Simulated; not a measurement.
# Te (P3_121, 3 atoms in the cell): optical mode 3 A1 against strain, fitted and tested on a withheld row

The database entry behind the starting cell differs from later determinations by our own check (inner coordinate of an old entry), so it need not match the best structure at ambient conditions.

System: Te (P3_121, 3 atoms in the cell), 3 Te in the cell. From the study “Te (P3_121, 3 atoms in the cell) under biaxial strain in the (0001) plane, that of a and b”.

Method: DFT PBEsol, scalar-relativistic, plane waves, PAW; PAW set soft_1. Settings shared by all rows: cutoff 420 eV. 1 further member of the series met a limit of time or did not converge and is missing. These are harmonic frequencies at zero temperature: anharmonic shifts, linewidths and thermal expansion are left out. Spin-orbit coupling is left out, which can matter for the heavy elements here. The PAW files were made for PBE; the program adapts parts of them to the functional of the run, but their partial waves stay those of PBE, an approximation that was not tested in this session. Only the zone centre was solved, so an instability at another wavevector cannot show here.

Optical modes are counted from below at rest and tracked from member to member by their patterns, and modes that stay within 0.3 cm⁻¹ of each other stand once; labels, where given, are those at rest; the edges not held and the atoms are relaxed in each cell; all runs use 12×12×8 k points and Methfessel-Paxton smearing of 0.2 eV.

The table, with one value held back:

```csv
strain (%),optical mode 3 A1 (cm⁻¹)
-4,90.06
-3,92.73
-1,96.48
0,97.95
1,99.32
2,101.91
3,104.93
4,?
```

Q: Fit the rows given and predict the optical mode 3 A1 at strain = 4 %.

**Law.** A mode that keeps its pattern shifts smoothly with strain, linearly at first; a cubic holds the slope and its change. In symbols, ω = c0 + c1 x + c2 x² + c3 x³, x in %, with optical mode 3 A1 in cm⁻¹.

**Fit.** Least squares on 7 rows gives c0 = 97.8571, c1 = 1.5116, c2 = 0.11432 and c3 = 0.056589.

```csv
strain (%),computed,fit,computed − fit
-4,90.06,90.018,0.042
-3,92.73,92.823,-0.093
-1,96.48,96.403,0.077
0,97.95,97.857,0.093
1,99.32,99.540,-0.220
2,101.91,101.790,0.120
3,104.93,104.949,-0.019
```

At zero strain the mode shifts by 1.51 cm⁻¹, or 1.54 %, for each percent of strain.

**Prediction.** At strain = 4 % the law predicts 109.354 cm⁻¹. The computed value is 104.73 cm⁻¹, 4.624 below the prediction (4.2 % of it). The row lies beyond the fitted rows, so this is an extrapolation. The miss is 41 times the rms residual of the fit, 0.112.

So the prediction fails: the law follows the fitted rows but not this one.

Wall times in the study that this comes from, which may hold more runs than are used here (PBEsol, Te, 3 atoms, cutoff 420 eV), all on 4 threads of Intel Xeon at 2.50GHz (Skylake/Cascade Lake), shared host:

| run | k-mesh | runs | wall time |
| --- | --- | --- | --- |
| cell relaxation | 9×9×6 | 1 | 58 s |
| cell relaxation | 12×12×8 | 9 | 41 s to 1.8 min each |
| DFPT phonons | 12×12×8 | 8 | 2.8 to 3.9 min each |

[Logs are printed without paths, hosts, clocks, repeated set-up lines and the standing remarks that a program may print on its own settings, such as how far it seeks lower states.]

[Hosts, paths, dates, database ids (printed as entryN), source tags and the programs' standing remarks are cut or masked in the printed files.]
